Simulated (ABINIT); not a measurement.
# AlP (F-43m): G0W0 with ABINIT, start to end, part 2 of 3

How does a plane-wave GW calculation on AlP (F-43m) run from the first input to the gap?

ABINIT 10.8.3; PBE and many-body steps on it, plane waves. Known limits of the many-body steps: not at the basis limit; coarse k mesh.

So far. Step 2 (Ground state): The gap is indirect, with the least direct gap 1.76 eV higher.

The database entry behind the starting cell differs from later determinations by our own check (0.1 to 0.3 % short, probably kX units), so it need not match the best structure at ambient conditions.

### Step 3. Bands along the symmetry lines

Level of this step: DFT, PBE, plane waves, norm-conserving pseudopotentials (ABINIT).

Levels along a band path, at the cheap level, show where the edges lie and whether the meshes to come will hold them.

run.abi reads:

```
acell 3*1.0 Angstrom
rprim 
  -0.000000000000 2.725500000000 2.725500000000
  2.725500000000 -0.000000000000 2.725500000000
  2.725500000000 2.725500000000 -0.000000000000
ntypat 2
znucl 13 15
natom 2
typat 1 2
xred 
  0.000000000000 0.000000000000 0.000000000000
  0.250000000000 0.250000000000 0.250000000000
pp_dirpath "pseudos"
pseudos "Al.upf, P.upf"
ecut 18
iscf -2
irdden 1
kptopt 0
nkpt 50
kpt 
  0.00000000 0.00000000 0.00000000
  -0.06250000 -0.06250000 0.00000000
  -0.12500000 -0.12500000 0.00000000
  -0.18750000 -0.18750000 0.00000000
  -0.25000000 -0.25000000 0.00000000
  -0.31250000 -0.31250000 0.00000000
  -0.37500000 -0.37500000 0.00000000
  -0.43750000 -0.43750000 0.00000000
  -0.50000000 -0.50000000 0.00000000
  -0.48437500 -0.48437500 0.03125000
  -0.46875000 -0.46875000 0.06250000
  -0.45312500 -0.45312500 0.09375000
  -0.43750000 -0.43750000 0.12500000
  -0.42187500 -0.42187500 0.15625000
  -0.40625000 -0.40625000 0.18750000
  -0.39062500 -0.39062500 0.21875000
  -0.37500000 -0.37500000 0.25000000
  -0.37500000 0.00000000 0.37500000
  -0.32812500 0.00000000 0.32812500
  -0.28125000 0.00000000 0.28125000
  -0.23437500 0.00000000 0.23437500
  -0.18750000 0.00000000 0.18750000
  -0.14062500 0.00000000 0.14062500
  -0.09375000 0.00000000 0.09375000
  -0.04687500 0.00000000 0.04687500
  0.00000000 0.00000000 0.00000000
  0.00000000 0.00000000 0.06250000
  0.00000000 0.00000000 0.12500000
  0.00000000 0.00000000 0.18750000
  0.00000000 0.00000000 0.25000000
  0.00000000 0.00000000 0.31250000
  0.00000000 0.00000000 0.37500000
  0.00000000 0.00000000 0.43750000
  0.00000000 0.00000000 0.50000000
  -0.06250000 -0.03125000 0.46875000
  -0.12500000 -0.06250000 0.43750000
  -0.18750000 -0.09375000 0.40625000
  -0.25000000 -0.12500000 0.37500000
  -0.31250000 -0.15625000 0.34375000
  -0.37500000 -0.18750000 0.31250000
  -0.43750000 -0.21875000 0.28125000
  -0.50000000 -0.25000000 0.25000000
  -0.50000000 -0.28125000 0.21875000
  -0.50000000 -0.31250000 0.18750000
  -0.50000000 -0.34375000 0.15625000
  -0.50000000 -0.37500000 0.12500000
  -0.50000000 -0.40625000 0.09375000
  -0.50000000 -0.43750000 0.06250000
  -0.50000000 -0.46875000 0.03125000
  -0.50000000 -0.50000000 0.00000000
istwfk *1
nband 11
nbdbuf 2
tolwfr 1e-08
nstep 40
prtwf 0
prtvol 0
indata_prefix "in"
outdata_prefix "out"
tmpdata_prefix "tmp"
```

Command:

```sh
OMP_NUM_THREADS=1 mpirun -n 4 abinit run.abi > log
```

Numbers of over 12 decimals in the logs are rounded to 6 here.

The log of the run:

```text
.Version 10.8.3 of ABINIT. v10.8.2 released Aug 2026.

 Symmetries : space group F-4 3 m (#216); Bravais cF (face-center cubic)
[... echo of the input left out ...]
== DATASET  1 ==================================================================
-   mpi_nproc: 4, omp_nthreads: 1 (-1 if OMP is not activated)

--- !DatasetInfo
iteration_state: {dtset: 1, }
dimensions: {natom: 2, nkpt: 50, mband: 11, nsppol: 1, nspinor: 1, nspden: 1, mpw: 1010, }
cutoff_energies: {ecut:  18.0, pawecutdg:  -1.0, }
electrons: {nelect:   8.00000000E+00, charge:   0.00000000E+00, occopt:   1.00000000E+00, tsmear:   1.00000000E-02, }

 Real(R)+Recip(G) space primitive vectors, cartesian coordinates (Bohr,Bohr^-1):
 R(1)=  0.0000000  5.1504486  5.1504486  G(1)= -0.0970789  0.0970789  0.0970789
 R(2)=  5.1504486  0.0000000  5.1504486  G(2)=  0.0970789 -0.0970789  0.0970789
 R(3)=  5.1504486  5.1504486  0.0000000  G(3)=  0.0970789  0.0970789 -0.0970789
 Unit cell volume ucvol=  2.7325314E+02 bohr^3
 Angles (23,13,12)=  6.00000000E+01  6.00000000E+01  6.00000000E+01 degrees

 getcut: wavevector=  0.0000  0.0000  0.0000  ngfft=  30  30  30
         ecut(hartree)=     18.000   => boxcut(ratio)=   2.15895

--- Pseudopotential description ------------------------------------------------
- Al Generated using ONCVPSP code by D. R. Hamann
- 13.00000   3.00000  171031                  znucl, zion, pspdat
12 -101130 2 -1 1876                          pspcod,pspxc,lmax,lloc,mmax
     nproj     2     2     2
  pspatm : epsatm=    4.08140545
         --- l  ekb(1:nproj) -->
             0    5.126667    0.728291
             1    7.287548    0.832437
             2   -2.770497   -0.637722
 pspatm: atomic psp has been read  and splines computed

- P Generated using ONCVPSP code by D. R. Hamann
- 15.00000   5.00000  171031                  znucl, zion, pspdat
12 -101130 2 -1 1298                          pspcod,pspxc,lmax,lloc,mmax
     nproj     2     2     2
  pspatm : epsatm=    8.05910421
         --- l  ekb(1:nproj) -->
[...]
pspatm: atomic psp has been read  and splines computed

--------------------------------------------------------------------------------

================================================================================
 prteigrs : about to open file out_EIG
 Non-SCF case, kpt    1 (  0.00000  0.00000  0.00000), residuals and eigenvalues=
  5.81E-09  2.58E-09  3.60E-09  4.92E-09  3.81E-09  4.64E-09  5.97E-09  2.80E-09
[...]
-2.8161E-01  1.4241E-01  1.4241E-01  1.4241E-01  2.6461E-01  3.1015E-01
  3.1015E-01  3.1015E-01  4.6655E-01  4.6655E-01  5.2201E-01
 Non-SCF case, kpt    2 ( -0.06250 -0.06250  0.00000), residuals and eigenvalues=
  8.01E-09  4.99E-09  1.60E-09  3.31E-09  7.33E-09  7.34E-09  8.38E-09  7.14E-09
[...]
-2.7946E-01  1.2963E-01  1.3739E-01  1.3739E-01  2.7813E-01  3.0370E-01
[...]
9.22E-09  1.89E-09  4.92E-09  4.34E-09  1.48E-09  4.70E-09  6.52E-09  8.11E-09
[...]
-2.7310E-01  1.0154E-01  1.2494E-01  1.2494E-01  2.8761E-01  3.0481E-01
  3.3918E-01  3.3918E-01  4.1547E-01  4.7741E-01  5.6184E-01
[...]
Non-SCF case, kpt   49 ( -0.50000 -0.46875  0.03125), residuals and eigenvalues=
[...]
-1.9490E-01 -5.2884E-02  6.3010E-02  6.3351E-02  2.0278E-01  2.3606E-01
  5.4004E-01  5.4789E-01  5.6433E-01  5.8346E-01  6.0593E-01
 Non-SCF case, kpt   50 ( -0.50000 -0.50000  0.00000), residuals and eigenvalues=
[...]
-1.9497E-01 -5.3302E-02  6.4663E-02  6.4663E-02  1.9988E-01  2.3311E-01
  5.5018E-01  5.5018E-01  5.8566E-01  5.8566E-01  5.8696E-01

--- !ResultsGS
iteration_state: {dtset: 1, }
comment   : Summary of ground state results
lattice_vectors:
- [ -0.0000000,   5.1504486,   5.1504486, ]
- [  5.1504486,  -0.0000000,   5.1504486, ]
- [  5.1504486,   5.1504486,  -0.0000000, ]
lattice_lengths: [   7.28383,    7.28383,    7.28383, ]
lattice_angles: [ 60.000,  60.000,  60.000, ] # degrees, (23, 13, 12)
lattice_volume:   2.7325314E+02
convergence: {deltae:  0.000E+00, res2:  0.000E+00, residm:  9.993E-09, diffor:  0.000E+00, }
etotal    :  -9.28807401E+00
entropy   :   0.00000000E+00
fermie    :   1.42408811E-01
cartesian_stress_tensor: null
pressure_GPa: null
xred      :
- [  0.0000E+00,   0.0000E+00,   0.0000E+00, Al]
- [  2.5000E-01,   2.5000E-01,   2.5000E-01,  P]
cartesian_forces: null
force_length_stats: {min: null, max: null, mean: null, }

 Integrated electronic density in atomic spheres:
 ------------------------------------------------
 Atom  Sphere_radius  Integrated_density
[...]
================================================================================

 ----iterations are completed or convergence reached----

 Mean square residual over all n,k,spin=   50.863E-10; max=  99.925E-10
 reduced coordinates (array xred) for    2 atoms
[...]
cartesian coordinates (angstrom) at end:
    1      0.000000     0.000000     0.000000
    2      1.362750     1.362750     1.362750
 length scales=  1.889726125908  1.889726125908  1.889726125908 bohr
              =  1.000000000000  1.000000000000  1.000000000000 angstroms
 prteigrs : about to open file out_EIG
 Eigenvalues (hartree) for nkpt=  50  k points:
 kpt#   1, nband= 11, wtk=  1.00000, kpt=  0.0000  0.0000  0.0000 (reduced coord)
[...]
kpt#   2, nband= 11, wtk=  1.00000, kpt= -0.0625 -0.0625  0.0000 (reduced coord)
[...]
kpt#   3, nband= 11, wtk=  1.00000, kpt= -0.1250 -0.1250  0.0000 (reduced coord)
[...]
kpt#  49, nband= 11, wtk=  1.00000, kpt= -0.5000 -0.4687  0.0313 (reduced coord)
  -0.19490   -0.05288    0.06301    0.06335    0.20278    0.23606    0.54004    0.54789
   0.56433    0.58346    0.60593
 kpt#  50, nband= 11, wtk=  1.00000, kpt= -0.5000 -0.5000  0.0000 (reduced coord)
  -0.19497   -0.05330    0.06466    0.06466    0.19988    0.23311    0.55018    0.55018
   0.58566    0.58566    0.58696

== END DATASET(S) ==============================================================
================================================================================

 -outvars: echo values of variables after computation  --------
            nband          11
             nkpt          50
          spgroup         216
 [... the other variables as echoed above ...]

 Calculation completed.
```

The job ended after 3.6 s (4 MPI ranks of Arm Neoverse V2, shared host; peak memory 0.24 GiB; 14 s of CPU time).

Numbers from this step:

```
gap                        : 1.564 eV
k of the valence top       : 0, 0, 0
k of the conduction bottom : -0.5, -0.5, 0
least direct gap           : 3.325 eV
```

The gap is 1.564 eV, as in the run before at this level.

The electronic bands at the labelled points (eV, zero at the top of the highest filled band; v1 is the highest filled band, c1 the lowest empty one):

| point | v4 | v3 | v2 | v1 | c1 | c2 | c3 | c4 |
| --- | --- | --- | --- | --- | --- | --- | --- | --- |
| Γ | -11.54 | 0.00 | 0.00 | 0.00 | 3.33 | 4.56 | 4.56 | 4.56 |
| halfway | -10.65 | -2.89 | -1.30 | -1.30 | 2.86 | 4.09 | 7.09 | 7.09 |
| X | -9.18 | -5.33 | -2.12 | -2.12 | 1.56 | 2.47 | 11.10 | 11.10 |
| halfway | -9.17 | -5.24 | -2.69 | -2.02 | 1.94 | 3.20 | 9.98 | 10.33 |
| U | -9.21 | -5.04 | -3.44 | -1.74 | 2.43 | 5.12 | 8.47 | 8.76 |
| jump to K | -9.21 | -5.04 | -3.44 | -1.74 | 2.43 | 5.12 | 8.47 | 8.76 |
| halfway | -10.57 | -3.44 | -1.95 | -0.42 | 4.31 | 5.27 | 5.50 | 6.21 |
| Γ | -11.54 | 0.00 | 0.00 | 0.00 | 3.33 | 4.56 | 4.56 | 4.56 |
| halfway | -10.88 | -3.19 | -0.44 | -0.44 | 3.34 | 5.15 | 5.15 | 6.96 |
| L | -9.85 | -5.55 | -0.77 | -0.77 | 2.83 | 4.82 | 4.82 | 8.28 |
| halfway | -9.53 | -5.19 | -2.61 | -1.49 | 3.95 | 4.54 | 6.90 | 7.72 |
| W | -9.13 | -4.93 | -3.19 | -2.83 | 4.32 | 5.96 | 6.15 | 6.39 |
| halfway | -9.16 | -5.16 | -2.67 | -2.52 | 2.65 | 3.59 | 8.67 | 9.04 |
| X | -9.18 | -5.33 | -2.12 | -2.12 | 1.56 | 2.47 | 11.10 | 11.10 |

The electronic bands as a text plot (rows in eV, shown from -8.0 to 7.2 only):

```
    6.9 |    +++            ++              +         ++++ +
    6.2 |    +             +  +++++        +         +   ++
    5.6 |  ++                 +++  ++               +    + +
    5.0 | +  +            +     ++++++   +++++++++++   ++   +
    4.3 |++++ ++         +      +++++++++           ++++++++
    3.7 | ++++  ++      +   ++++     +  ++++        +++     ++
    3.1 |+    ++  +    +   +          ++    ++++++++          ++
    2.4 |       ++ ++++  ++                                  ++ +
    1.8 |         +++++++                                      ++
    1.2 |
    0.5 |
   -0.1 |**                      ***********
   -0.7 |  ***                ***  ***      *********
   -1.4 |  ** ****         ***   ****    **         ***
   -2.0 |    *    *********     *          *         * **      **
   -2.6 |     **       **     ** **                   *  ******
   -3.3 |                *****  *           *          ******
   -3.9 |       **            **             **
   -4.5 |         *         **                 *
   -5.2 |          *********                    *   *************
   -5.8 |                                        ***
   -6.4 |
   -7.1 |
   -7.7 |
         Γ           X  U|K            Γ         L        W     X
```

### Step 4. Empty states on the mesh, 4×4×4 mesh, 118 bands

The sums over transitions need many empty states on a uniform mesh; this step solves for them.

run.abi reads:

```
acell 3*1.0 Angstrom
rprim 
  -0.000000000000 2.725500000000 2.725500000000
  2.725500000000 -0.000000000000 2.725500000000
  2.725500000000 2.725500000000 -0.000000000000
ntypat 2
znucl 13 15
natom 2
typat 1 2
xred 
  0.000000000000 0.000000000000 0.000000000000
  0.250000000000 0.250000000000 0.250000000000
pp_dirpath "pseudos"
pseudos "Al.upf, P.upf"
ecut 18
ngkpt 4 4 4
nshiftk 1
shiftk 0 0 0
kptopt 1
chksymbreak 0
irdden 1
istwfk *1
nband 118
prtvol 0
optdriver 6
gwr_task "HDIAGO"
paral_kgb 0
occopt 1
indata_prefix "in"
outdata_prefix "out"
tmpdata_prefix "tmp"
```

The log of the run:

```text
[banner, memory and clock lines left out]
.Version 10.8.3 of ABINIT. v10.8.2 released Aug 2026.

 Symmetries : space group F-4 3 m (#216); Bravais cF (face-center cubic)
[... echo of the input left out ...]
== DATASET  1 ==================================================================
-   mpi_nproc: 4, omp_nthreads: 1 (-1 if OMP is not activated)

--- !DatasetInfo
iteration_state: {dtset: 1, }
dimensions: {natom: 2, nkpt: 8, mband: 118, nsppol: 1, nspinor: 1, nspden: 1, mpw: 1008, }
cutoff_energies: {ecut:  18.0, pawecutdg:  -1.0, }
electrons: {nelect:   8.00000000E+00, charge:   0.00000000E+00, occopt:   1.00000000E+00, tsmear:   1.00000000E-02, }

.Using double precision arithmetic; gwpc =  8

- Reading GS density from: in_DEN

--- Pseudopotential description ------------------------------------------------
- Al Generated using ONCVPSP code by D. R. Hamann
- 13.00000   3.00000  171031                  znucl, zion, pspdat
12 -101130 2 -1 1876                          pspcod,pspxc,lmax,lloc,mmax
     nproj     2     2     2
  pspatm : epsatm=    4.08140545
         --- l  ekb(1:nproj) -->
             0    5.126667    0.728291
             1    7.287548    0.832437
             2   -2.770497   -0.637722
 pspatm: atomic psp has been read  and splines computed

- P Generated using ONCVPSP code by D. R. Hamann
- 15.00000   5.00000  171031                  znucl, zion, pspdat
12 -101130 2 -1 1298                          pspcod,pspxc,lmax,lloc,mmax
     nproj     2     2     2
  pspatm : epsatm=    8.05910421
         --- l  ekb(1:nproj) -->
             0    6.598722    1.052341
             1    3.369366    0.884600
             2   -3.154982   -0.827415
 pspatm: atomic psp has been read  and splines computed

   9.71240773E+01                                ecore*ucvol(ha*bohr**3)

 Total charge density [el/Bohr^3]
)     Maximum=    1.2349E-01  at reduced coord.    0.1667    0.2000    0.4667
)     Minimum=    1.5260E-03  at reduced coord.    0.0000    0.0000    0.0000
   Integrated=    8.0000E+00

 === KS gaps after direct diagonalization ===
 Indirect band gap semiconductor
 Fundamental gap:     1.564 (eV)
   VBM:     3.875 (eV) at k: [ 0.0000E+00,  0.0000E+00,  0.0000E+00]
   CBM:     5.439 (eV) at k: [ 5.0000E-01,  5.0000E-01,  0.0000E+00]
 Direct gap:         3.325 (eV) at k: [ 0.0000E+00,  0.0000E+00,  0.0000E+00]

== END DATASET(S) ==============================================================

 -outvars: echo values of variables after computation  --------
           etotal      0.0000000000E+00
            nband         118
             nkpt           8
          spgroup         216
 [... the other variables as echoed above ...]

 Calculation completed.
```

It took 3.7 s on 4 MPI ranks; peak memory 0.39 GiB.

Numbers from this step:

```yaml
gap: 1.564 eV
k_of_the_valence_top: 0, 0, 0
k_of_the_conduction_bottom: 0.5, 0.5, 0
least_direct_gap: 3.325 eV
k_points_computed: 8
lowest_point_of_the_top_converged_band_above_the_valence_top: 94.5968 eV
```

On this mesh the gap is 1.564 eV.

### Step 5. Screening, 4×4×4 mesh, 110 bands, screening to 130.6 eV

The RPA dielectric matrix is built and inverted for each q.

This step: RPA screening on PBE, plane waves, norm-conserving pseudopotentials.

Edit run.abi of step 4 so:

```diff
@@ -20,10 +20,11 @@
 chksymbreak 0
-irdden 1
 istwfk *1
-nband 118
-prtvol 0
-optdriver 6
-gwr_task "HDIAGO"
-paral_kgb 0
 occopt 1
+irdwfk 1
+optdriver 3
+nband 110
+ecuteps 4.8
+inclvkb 2
+awtr 1
+symchi 1
 indata_prefix "in"
```

The log of the run:

```text
.Version 10.8.3 of ABINIT. v10.8.2 released Aug 2026.

 Symmetries : space group F-4 3 m (#216); Bravais cF (face-center cubic)
[... echo of the input left out ...]
== DATASET  1 ==================================================================
-   mpi_nproc: 4, omp_nthreads: 1 (-1 if OMP is not activated)

--- !DatasetInfo
iteration_state: {dtset: 1, }
dimensions: {natom: 2, nkpt: 8, mband: 110, nsppol: 1, nspinor: 1, nspden: 1, mpw: 1008, }
cutoff_energies: {ecut:  18.0, pawecutdg:  -1.0, }
electrons: {nelect:   8.00000000E+00, charge:   0.00000000E+00, occopt:   1.00000000E+00, tsmear:   1.00000000E-02, }

 SCREENING: Calculation of the susceptibility and dielectric matrices

 Based on a program developped by R.W. Godby, V. Olevano, G. Onida, and L. Reining.
 Incorporated in ABINIT by V. Olevano, G.-M. Rignanese, and M. Torrent.
.Using double precision arithmetic ; gwpc =  8

[... cell and pseudopotentials left out ...]
--------------------------------------------------------------------------------

 ==== K-mesh for the wavefunctions ====
 Number of points in the irreducible wedge :     8
[... list of points left out ...]
 Together with 24 symmetry operations and time-reversal symmetry
 yields    64 points in the full Brillouin Zone.

 ==== Q-mesh for the screening function ====
 Number of points in the irreducible wedge :     8
[... list of points left out ...]
 Together with 24 symmetry operations and time-reversal symmetry
 yields    64 points in the full Brillouin Zone.

 setmesh: FFT mesh size selected  =    24x   24x   24
          total number of points  =        13824

 vcoul_init : cutoff-mode = AUXILIARY_FUNCTION
 q-points for optical limit:   1
     1)      0.000010    0.000020    0.000030

- screening: taking advantage of time-reversal symmetry
- Maximum band index for partially occupied states nbvw = 4
- Remaining bands to be divided among processors   nbcw = 106
- Number of bands treated by each node ~26

 Number of electrons calculated from density =    8.0000; Expected =    8.0000
 average of density, n =  0.029277
 r_s =    2.0128
 omega_plasma =   16.5051 [eV]

 calculating chi0 at frequencies [eV] :
  1    0.000000E+00    0.000000E+00
  2    0.000000E+00    1.650509E+01

--------------------------------------------------------------------------------
  q-point number  1        q = ( 0.000000, 0.000000, 0.000000) [r.l.u.]
--------------------------------------------------------------------------------
[... chi0 elements left out ...]
 For q-point:  0.000010 0.000020 0.000030
  dielectric constant =  10.7007
  dielectric constant without local fields =  12.1868

  Average fulfillment of the sum rule on Im[epsilon] for q-point    1 :     89.56  [%]
[... wings left out ...]
  q-point number  2        q = ( 0.250000, 0.000000, 0.000000) [r.l.u.]
--------------------------------------------------------------------------------
[... chi0 elements left out ...]
  Average fulfillment of the sum rule on Im[epsilon] for q-point    2 :     91.95  [%]

 [... 6 further q-points ...]
```

The job ended after 6 s (4 MPI ranks; peak memory 0.48 GiB; 23 s of CPU time).

Numbers from this step:

```yaml
eps_infinity_with_local_fields_on_this_mesh_along_the_program_s_q_direction: 10.70
the_same_without_local_fields: 12.19
plasma_frequency: 16.51 eV
plane_waves_in_the_screening_matrix: 137
```

Local fields lower ε∞ by 12 %. On a Γ-centred mesh this coarse the value itself is usually too large, while a short band sum pulls it down.

(Part 2 of 3 ends here.)

[Paths, hosts, dates, memory and timing lines, banners, echoed tables and standing remarks are left out of the program output.]

[Logs are printed without paths, hosts, clocks, repeated set-up lines and the standing remarks that a program may print on its own settings, such as how far it seeks lower states.]

[Runs of the session that timed out or met a known fault of the program may be left out.]

[Hosts, paths, dates, database ids (printed as entryN), source tags and the programs' standing remarks are cut or masked in the printed files.]

[G0W0 gaps are taken among the corrected bands and points alone; a level outside them can change the order at an edge.]

[Where the unnamed code stands beside ABINIT at settings called matched, ABINIT's density can come from a denser mesh and the files from another edition; pairs whose starting gaps differed by over 0.03 eV were left out, so agreement reads better than it is.]
